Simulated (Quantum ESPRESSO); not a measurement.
# Carriers in WO3, part 4 of 5

Wanted: the gap, valleys, effective masses and constant-relaxation-time transport of WO3.

Quantum ESPRESSO 7.5; DFT PBEsol, scalar-relativistic, plane waves, PseudoDojo stringent norm-conserving pseudopotentials.

So far, gap on the ground-state mesh (eV): step 2 (a first look on a coarse mesh) 0.581; step 3 (relaxing the structure) 0.598. The relaxed cell has a = 3.796 Å (conventional setting).

### 5. Band mesh and path

A mesh of 16×16×16 points at fixed density shows where the extrema lie and feeds the interpolation.

Input file nscf.in:

```
&CONTROL
  verbosity = 'high'
  calculation = 'nscf'
  prefix      = 'x'
  outdir      = './tmp'
  pseudo_dir  = './pseudo'
/
&SYSTEM
  nbnd = 26
  ibrav       = 0
  nat         = 4
  ntyp        = 2
  ecutwfc     = 92.0
  occupations = 'fixed'
/
&ELECTRONS
  diago_full_acc = .true.
  diago_thr_init = 1.0d-9
  conv_thr         = 1.0d-12
  mixing_beta      = 0.7
  electron_maxstep = 100
/
ATOMIC_SPECIES
 W     183.8400  W.upf
 O      15.9990  O.upf
CELL_PARAMETERS angstrom
     3.796187789    0.000000000    0.000000000
     0.000000000    3.796187789    0.000000000
     0.000000000    0.000000000    3.796187789
ATOMIC_POSITIONS crystal
 W      0.000000000   0.000000000   0.000000000
 O      0.000000000   0.000000000   0.500000000
 O      0.000000000   0.500000000   0.000000000
 O      0.500000000   0.000000000   0.000000000
K_POINTS automatic
 16 16 16 0 0 0
```

Run with:

```sh
$ OMP_NUM_THREADS=1 mpirun -n 4 pw.x -nk 4 -in nscf.in > nscf.out
```

The program printed:

```text
[banner, memory and clock lines left out]
Program PWSCF v.7.5

     Atomic positions and unit cell read from directory:
     ./tmp/x.save/

     Message from routine setup:
     using ibrav=0 with symmetry is DISCOURAGED, use correct ibrav instead

     G-vector sticks info

     bravais-lattice index     =            0
     lattice parameter (alat)  =       7.1738  a.u.
     unit-cell volume          =     369.1813 (a.u.)^3
     number of atoms/cell      =            4
     number of atomic types    =            2
     number of electrons       =        32.00
     number of Kohn-Sham states=           26
     kinetic-energy cutoff     =      92.0000  Ry
     charge density cutoff     =     368.0000  Ry
     Exchange-correlation= PBESOL
                           (   1   4  10   8   0   0   0)

     celldm(1)=   7.173755  celldm(2)=   0.000000  celldm(3)=   0.000000
     celldm(4)=   0.000000  celldm(5)=   0.000000  celldm(6)=   0.000000

     crystal axes: (cart. coord. in units of alat)
               a(1) = (   1.000000   0.000000   0.000000 )
               a(2) = (   0.000000   1.000000   0.000000 )
               a(3) = (   0.000000   0.000000   1.000000 )

     reciprocal axes: (cart. coord. in units 2 pi/alat)
               b(1) = (  1.000000  0.000000  0.000000 )
               b(2) = (  0.000000  1.000000  0.000000 )
               b(3) = (  0.000000  0.000000  1.000000 )

     PseudoPot. # 1 for W  read from file:
     ./pseudo/W.upf
     Pseudo is Norm-conserving + core correction, Zval = 14.0
     Using radial grid of 1396 points,  8 beta functions with:
                l(1) =   0
                l(2) =   0
                l(3) =   1
                l(4) =   1
                l(5) =   2
                l(6) =   2
                l(7) =   3
                l(8) =   3

     PseudoPot. # 2 for O  read from file:
     ./pseudo/O.upf
     Pseudo is Norm-conserving + core correction, Zval =  6.0
     Using radial grid of  936 points,  5 beta functions with:
                l(1) =   0
                l(2) =   0
                l(3) =   1
                l(4) =   1
                l(5) =   2

     atomic species   valence    mass     pseudopotential
     W                14.00   183.84000     W ( 1.00)
     O                 6.00    15.99900     O ( 1.00)

     48 Sym. Ops., with inversion, found

   Cartesian axes

     site n.     atom                  positions (alat units)
         1        W      tau(   1) = (   0.0000000   0.0000000   0.0000000  )
         2        O      tau(   2) = (   0.0000000   0.0000000   0.5000000  )
         3        O      tau(   3) = (   0.0000000   0.5000000   0.0000000  )
         4        O      tau(   4) = (   0.5000000   0.0000000   0.0000000  )

   Crystallographic axes

     site n.     atom                  positions (cryst. coord.)
         1        W      tau(   1) = (  0.0000000  0.0000000  0.0000000  )
         2        O      tau(   2) = (  0.0000000  0.0000000  0.5000000  )
         3        O      tau(   3) = (  0.0000000  0.5000000  0.0000000  )
         4        O      tau(   4) = (  0.5000000  0.0000000  0.0000000  )

     number of k points=   165
                       cart. coord. in units 2pi/alat
        k(    1) = (   0.0000000   0.0000000   0.0000000), wk =   0.0004883
        k(    2) = (   0.0000000   0.0000000   0.0625000), wk =   0.0029297
        k(    3) = (   0.0000000   0.0000000   0.1250000), wk =   0.0029297
        k(    4) = (   0.0000000   0.0000000   0.1875000), wk =   0.0029297
        k(    5) = (   0.0000000   0.0000000   0.2500000), wk =   0.0029297
        k(    6) = (   0.0000000   0.0000000   0.3125000), wk =   0.0029297
        [...]

                       cryst. coord.
        k(    1) = (   0.0000000   0.0000000   0.0000000), wk =   0.0004883
        k(    2) = (   0.0000000   0.0000000   0.0625000), wk =   0.0029297
        k(    3) = (   0.0000000   0.0000000   0.1250000), wk =   0.0029297
        k(    4) = (   0.0000000   0.0000000   0.1875000), wk =   0.0029297
        k(    5) = (   0.0000000   0.0000000   0.2500000), wk =   0.0029297
        k(    6) = (   0.0000000   0.0000000   0.3125000), wk =   0.0029297
        [...]

     Dense  grid:    43819 G-vectors     FFT dimensions: (  45,  45,  45)

     Dynamical RAM for                 wfc:       2.18 MB

     Dynamical RAM for     wfc (w. buffer):       2.18 MB

     Dynamical RAM for           str. fact:       1.34 MB

     Dynamical RAM for           local pot:       0.00 MB

     Dynamical RAM for          nlocal pot:       5.96 MB

     Dynamical RAM for                qrad:       7.39 MB

     Dynamical RAM for          rho,v,vnew:       4.09 MB

     Dynamical RAM for           G-vectors:       2.84 MB

     Dynamical RAM for          h,s,v(r/c):       0.12 MB

     Dynamical RAM for          <psi|beta>:       0.03 MB

     Dynamical RAM for                 psi:       4.36 MB

     Dynamical RAM for                hpsi:       4.36 MB

     Dynamical RAM for      wfcinit/wfcrot:       4.38 MB

     The potential is recalculated from file :
     ./tmp/x.save/charge-density

     Starting wfcs are   22 randomized atomic wfcs +    4 random wfcs

     Band Structure Calculation
     Davidson diagonalization with overlap

     Computing kpt #:     1  of    42 on this pool

     Computing kpt #:     2  of    42 on this pool

     Computing kpt #:     3  of    42 on this pool

     Computing kpt #:     4  of    42 on this pool

     Computing kpt #:     5  of    42 on this pool

     Computing kpt #:     6  of    42 on this pool

     Computing kpt #:     7  of    42 on this pool

     Computing kpt #:     8  of    42 on this pool

     Computing kpt #:     9  of    42 on this pool

     Computing kpt #:    10  of    42 on this pool

     Computing kpt #:    11  of    42 on this pool

     Computing kpt #:    12  of    42 on this pool

     Computing kpt #:    13  of    42 on this pool

     Computing kpt #:    14  of    42 on this pool

     Computing kpt #:    15  of    42 on this pool

     Computing kpt #:    16  of    42 on this pool

[...]
Computing kpt #:    35  of    42 on this pool

     Computing kpt #:    36  of    42 on this pool

     Computing kpt #:    37  of    42 on this pool

     Computing kpt #:    38  of    42 on this pool

     Computing kpt #:    39  of    42 on this pool

     Computing kpt #:    40  of    42 on this pool

     Computing kpt #:    41  of    42 on this pool

     Computing kpt #:    42  of    42 on this pool

     ethr =  1.00E-09,  avg # of iterations = 32.7

     End of band structure calculation

          k = 0.0000 0.0000 0.0000 (  5449 PWs)   bands (ev):

   -68.7094 -32.9166 -32.9166 -32.9166 -12.3316 -11.5142 -11.5142   2.9129
     2.9129   2.9129   4.8442   4.8442   4.8442   4.9834   4.9834   4.9834
     6.6334   6.6334   6.6334  11.7514  11.7514  12.8222  20.3389  20.3389
    20.4537  22.8465

          k = 0.0000 0.0000 0.0625 (  5482 PWs)   bands (ev):

   -68.7093 -32.9196 -32.9164 -32.9164 -12.3100 -11.5133 -11.4865   2.7892
     2.9064   2.9064   4.6980   4.6980   4.8294   4.8323   4.9511   4.9511
     6.6355   6.8686   6.8686  11.7519  11.9793  12.8951  20.1997  20.4017
    20.4912  22.8340

          k = 0.0000 0.0000 0.1250 (  5502 PWs)   bands (ev):

   -68.7093 -32.9282 -32.9160 -32.9160 -12.2544 -11.5109 -11.3983   2.3998
     2.8846   2.8846   4.3459   4.3459   4.4949   4.7984   4.9421   4.9421
     6.6416   7.3972   7.3972  11.7533  12.5221  13.1369  19.8206  20.5843
    20.6563  22.8005

          k = 0.0000 0.0000 0.1875 (  5494 PWs)   bands (ev):

   -68.7092 -32.9409 -32.9154 -32.9154 -12.1867 -11.5072 -11.2406   1.7574
     2.8404   2.8404   3.9855   3.9855   4.1768   4.7483   4.9429   4.9429
     6.6508   8.0277   8.0277  11.7555  13.0551  13.6408  19.3336  20.8695
    20.9432  22.7573

     [... levels at further points cut ...]
          k =-0.5000-0.5000-0.5000 (  5520 PWs)   bands (ev):

   -68.7077 -32.9868 -32.9868 -32.9868 -10.1611 -10.1611 -10.1611  -1.1673
    -1.1673  -0.6185   0.5750   0.5750   0.5750   6.0350   6.0350   6.0350
    11.6175  11.6175  11.6175  15.1504  18.7406  18.7406  19.8311  19.8311
    19.8311  21.1092

     highest occupied, lowest unoccupied level (ev):     6.0350    6.6334

     XML data file, pseudopotentials, collected wavefunctions
```

Run time: 46 s. Hardware: 4 MPI ranks of Arm Neoverse V2, shared host; peak memory 0.08 GiB.

Numbers from this step:

- gap on the band mesh: 0.5984 eV

### 6. Bands along a path

The levels are followed along a path through the zone.

A path through the symmetry points, for the eye.

bands.in, as its differences from nscf.in of step 5:

```diff
@@ -2,3 +2,3 @@
   verbosity = 'high'
-  calculation = 'nscf'
+  calculation = 'bands'
   prefix      = 'x'
@@ -34,3 +34,12 @@
  O      0.500000000   0.000000000   0.000000000
-K_POINTS automatic
- 16 16 16 0 0 0
+K_POINTS crystal
+ 50
+   0.000000000  0.000000000  0.000000000 1
+   0.000000000  0.062500000  0.000000000 1
+   0.000000000  0.125000000  0.000000000 1
+   0.000000000  0.187500000  0.000000000 1
+   0.000000000  0.250000000  0.000000000 1
+   0.000000000  0.312500000  0.000000000 1
+   0.000000000  0.375000000  0.000000000 1
+   0.000000000  0.437500000  0.000000000 1
+      [... 42 more points cut here ...]
```

Run with:

```sh
$ OMP_NUM_THREADS=1 mpirun -n 4 pw.x -nk 4 -in bands.in > bands.out
```

The program printed:

```text
[banner, memory and clock lines left out]
Program PWSCF v.7.5

     Atomic positions and unit cell read from directory:
     ./tmp/x.save/

     Message from routine setup:
     using ibrav=0 with symmetry is DISCOURAGED, use correct ibrav instead

     G-vector sticks info

     bravais-lattice index     =            0
     lattice parameter (alat)  =       7.1738  a.u.
     unit-cell volume          =     369.1813 (a.u.)^3
     number of atoms/cell      =            4
     number of atomic types    =            2
     number of electrons       =        32.00
     number of Kohn-Sham states=           26
     kinetic-energy cutoff     =      92.0000  Ry
     charge density cutoff     =     368.0000  Ry
     Exchange-correlation= PBESOL
                           (   1   4  10   8   0   0   0)

     celldm(1)=   7.173755  celldm(2)=   0.000000  celldm(3)=   0.000000
     celldm(4)=   0.000000  celldm(5)=   0.000000  celldm(6)=   0.000000

     crystal axes: (cart. coord. in units of alat)
               a(1) = (   1.000000   0.000000   0.000000 )
               a(2) = (   0.000000   1.000000   0.000000 )
               a(3) = (   0.000000   0.000000   1.000000 )

     reciprocal axes: (cart. coord. in units 2 pi/alat)
               b(1) = (  1.000000  0.000000  0.000000 )
               b(2) = (  0.000000  1.000000  0.000000 )
               b(3) = (  0.000000  0.000000  1.000000 )

     PseudoPot. # 1 for W  read from file:
     ./pseudo/W.upf
     Pseudo is Norm-conserving + core correction, Zval = 14.0
     Using radial grid of 1396 points,  8 beta functions with:
                l(1) =   0
                l(2) =   0
                l(3) =   1
                l(4) =   1
                l(5) =   2
                l(6) =   2
                l(7) =   3
                l(8) =   3

     PseudoPot. # 2 for O  read from file:
     ./pseudo/O.upf
     Pseudo is Norm-conserving + core correction, Zval =  6.0
     Using radial grid of  936 points,  5 beta functions with:
                l(1) =   0
                l(2) =   0
                l(3) =   1
                l(4) =   1
                l(5) =   2

     atomic species   valence    mass     pseudopotential
     W                14.00   183.84000     W ( 1.00)
     O                 6.00    15.99900     O ( 1.00)

     48 Sym. Ops., with inversion, found

   Cartesian axes

     site n.     atom                  positions (alat units)
         1        W      tau(   1) = (   0.0000000   0.0000000   0.0000000  )
         2        O      tau(   2) = (   0.0000000   0.0000000   0.5000000  )
         3        O      tau(   3) = (   0.0000000   0.5000000   0.0000000  )
         4        O      tau(   4) = (   0.5000000   0.0000000   0.0000000  )

   Crystallographic axes

     site n.     atom                  positions (cryst. coord.)
         1        W      tau(   1) = (  0.0000000  0.0000000  0.0000000  )
         2        O      tau(   2) = (  0.0000000  0.0000000  0.5000000  )
         3        O      tau(   3) = (  0.0000000  0.5000000  0.0000000  )
         4        O      tau(   4) = (  0.5000000  0.0000000  0.0000000  )

     number of k points=    50
                       cart. coord. in units 2pi/alat
        k(    1) = (   0.0000000   0.0000000   0.0000000), wk =   0.0400000
        k(    2) = (   0.0000000   0.0625000   0.0000000), wk =   0.0400000
        k(    3) = (   0.0000000   0.1250000   0.0000000), wk =   0.0400000
        k(    4) = (   0.0000000   0.1875000   0.0000000), wk =   0.0400000
        k(    5) = (   0.0000000   0.2500000   0.0000000), wk =   0.0400000
        k(    6) = (   0.0000000   0.3125000   0.0000000), wk =   0.0400000
        [...]

                       cryst. coord.
        k(    1) = (   0.0000000   0.0000000   0.0000000), wk =   0.0400000
        k(    2) = (   0.0000000   0.0625000   0.0000000), wk =   0.0400000
        k(    3) = (   0.0000000   0.1250000   0.0000000), wk =   0.0400000
        k(    4) = (   0.0000000   0.1875000   0.0000000), wk =   0.0400000
        k(    5) = (   0.0000000   0.2500000   0.0000000), wk =   0.0400000
        k(    6) = (   0.0000000   0.3125000   0.0000000), wk =   0.0400000
        [...]

     Dense  grid:    43819 G-vectors     FFT dimensions: (  45,  45,  45)

     Dynamical RAM for                 wfc:       2.18 MB

     Dynamical RAM for     wfc (w. buffer):       2.18 MB

     Dynamical RAM for           str. fact:       1.34 MB

     Dynamical RAM for           local pot:       0.00 MB

     Dynamical RAM for          nlocal pot:       5.96 MB

     Dynamical RAM for                qrad:       7.39 MB

     Dynamical RAM for          rho,v,vnew:       4.09 MB

     Dynamical RAM for           G-vectors:       2.84 MB

     Dynamical RAM for          h,s,v(r/c):       0.12 MB

     Dynamical RAM for          <psi|beta>:       0.03 MB

     Dynamical RAM for                 psi:       4.36 MB

     Dynamical RAM for                hpsi:       4.36 MB

     Dynamical RAM for      wfcinit/wfcrot:       4.38 MB

     The potential is recalculated from file :
     ./tmp/x.save/charge-density

     Starting wfcs are   22 randomized atomic wfcs +    4 random wfcs

     Band Structure Calculation
     Davidson diagonalization with overlap

     Computing kpt #:     1  of    13 on this pool

     Computing kpt #:     2  of    13 on this pool

     Computing kpt #:     3  of    13 on this pool

     Computing kpt #:     4  of    13 on this pool

     Computing kpt #:     5  of    13 on this pool

     Computing kpt #:     6  of    13 on this pool

     Computing kpt #:     7  of    13 on this pool

     Computing kpt #:     8  of    13 on this pool

     Computing kpt #:     9  of    13 on this pool

     Computing kpt #:    10  of    13 on this pool

     Computing kpt #:    11  of    13 on this pool

     Computing kpt #:    12  of    13 on this pool

     Computing kpt #:    13  of    13 on this pool

     ethr =  1.00E-09,  avg # of iterations = 32.0

     End of band structure calculation

          k = 0.0000 0.0000 0.0000 (  5449 PWs)   bands (ev):

   -68.7094 -32.9166 -32.9166 -32.9166 -12.3316 -11.5142 -11.5142   2.9129
     2.9129   2.9129   4.8442   4.8442   4.8442   4.9834   4.9834   4.9834
     6.6334   6.6334   6.6334  11.7514  11.7514  12.8222  20.3389  20.3389
    20.4537  22.8465

          k = 0.0000 0.0625 0.0000 (  5482 PWs)   bands (ev):

   -68.7093 -32.9196 -32.9164 -32.9164 -12.3100 -11.5133 -11.4865   2.7892
     2.9064   2.9064   4.6980   4.6980   4.8294   4.8323   4.9511   4.9511
     6.6355   6.8686   6.8686  11.7519  11.9793  12.8951  20.1997  20.4017
    20.4912  22.8340

          k = 0.0000 0.1250 0.0000 (  5502 PWs)   bands (ev):

   -68.7093 -32.9282 -32.9160 -32.9160 -12.2544 -11.5109 -11.3983   2.3998
     2.8846   2.8846   4.3459   4.3459   4.4949   4.7984   4.9421   4.9421
     6.6416   7.3972   7.3972  11.7533  12.5221  13.1369  19.8206  20.5843
    20.6563  22.8005

          k = 0.0000 0.1875 0.0000 (  5494 PWs)   bands (ev):

   -68.7092 -32.9409 -32.9154 -32.9154 -12.1867 -11.5072 -11.2406   1.7574
     2.8404   2.8404   3.9855   3.9855   4.1768   4.7483   4.9429   4.9429
     6.6508   8.0277   8.0277  11.7555  13.0551  13.6408  19.3336  20.8695
    20.9432  22.7573

     [... levels at further points cut ...]
          k = 0.5000 0.5000 0.0000 (  5472 PWs)   bands (ev):

   -68.7082 -32.9908 -32.9908 -32.9092 -11.7386 -10.1979 -10.1979  -1.1815
    -0.8565   0.4747   2.4871   2.4871   3.8061   4.0969   4.0969   6.0232
    10.2080  10.2080  11.5934  13.2333  16.7959  18.4157  18.4157  18.7222
    20.6017  21.4976

     XML data file, pseudopotentials, collected wavefunctions
```

Run time: 15 s. Hardware: 4 MPI ranks; peak memory 0.08 GiB; 59 s of CPU time.

Electronic bands along the path, in eV, zero at the Fermi or highest occupied level of the dense run; v1 is the highest filled band, c1 the lowest empty one:

```tsv
point	v4	v3	v2	v1	c1	c2	c3
Γ	-1.19	-1.05	-1.05	-1.05	0.60	0.60	0.60
halfway	-2.10	-1.34	-1.09	-1.09	0.63	2.63	2.63
X	-2.49	-1.49	-1.08	-1.08	0.66	4.15	4.15
halfway	-2.03	-2.02	-1.69	-0.59	2.66	4.16	4.69
M	-2.23	-1.94	-1.94	-0.01	4.17	4.17	5.56
halfway	-1.93	-1.77	-1.71	-0.76	2.56	2.73	3.52
Γ	-1.19	-1.05	-1.05	-1.05	0.60	0.60	0.60
halfway	-4.00	-0.92	-0.92	-0.63	3.34	3.62	3.62
R	-5.46	0.00	0.00	0.00	5.58	5.58	5.58
halfway	-4.00	-0.82	-0.80	-0.47	3.54	4.62	4.78
X	-2.49	-1.49	-1.08	-1.08	0.66	4.15	4.15
jump to R	-5.46	0.00	0.00	0.00	5.58	5.58	5.58
halfway	-4.78	-0.63	-0.63	-0.01	4.71	4.71	5.57
M	-2.23	-1.94	-1.94	-0.01	4.17	4.17	5.56
```

On this path the gap is indirect, 0.60 eV, with the valence top at R and the conduction bottom at Γ. The least direct gap is 1.65 eV.

(Part 4 of 5 ends here.)

[Launcher and loader lines and one remark on files are left out of these logs.]

[Logs are printed without paths, hosts, clocks, repeated set-up lines and the standing remarks that a program may print on its own settings, such as how far it seeks lower states.]

[Hosts, paths, dates, database ids (printed as entryN), source tags and the programs' standing remarks are cut or masked in the printed files.]
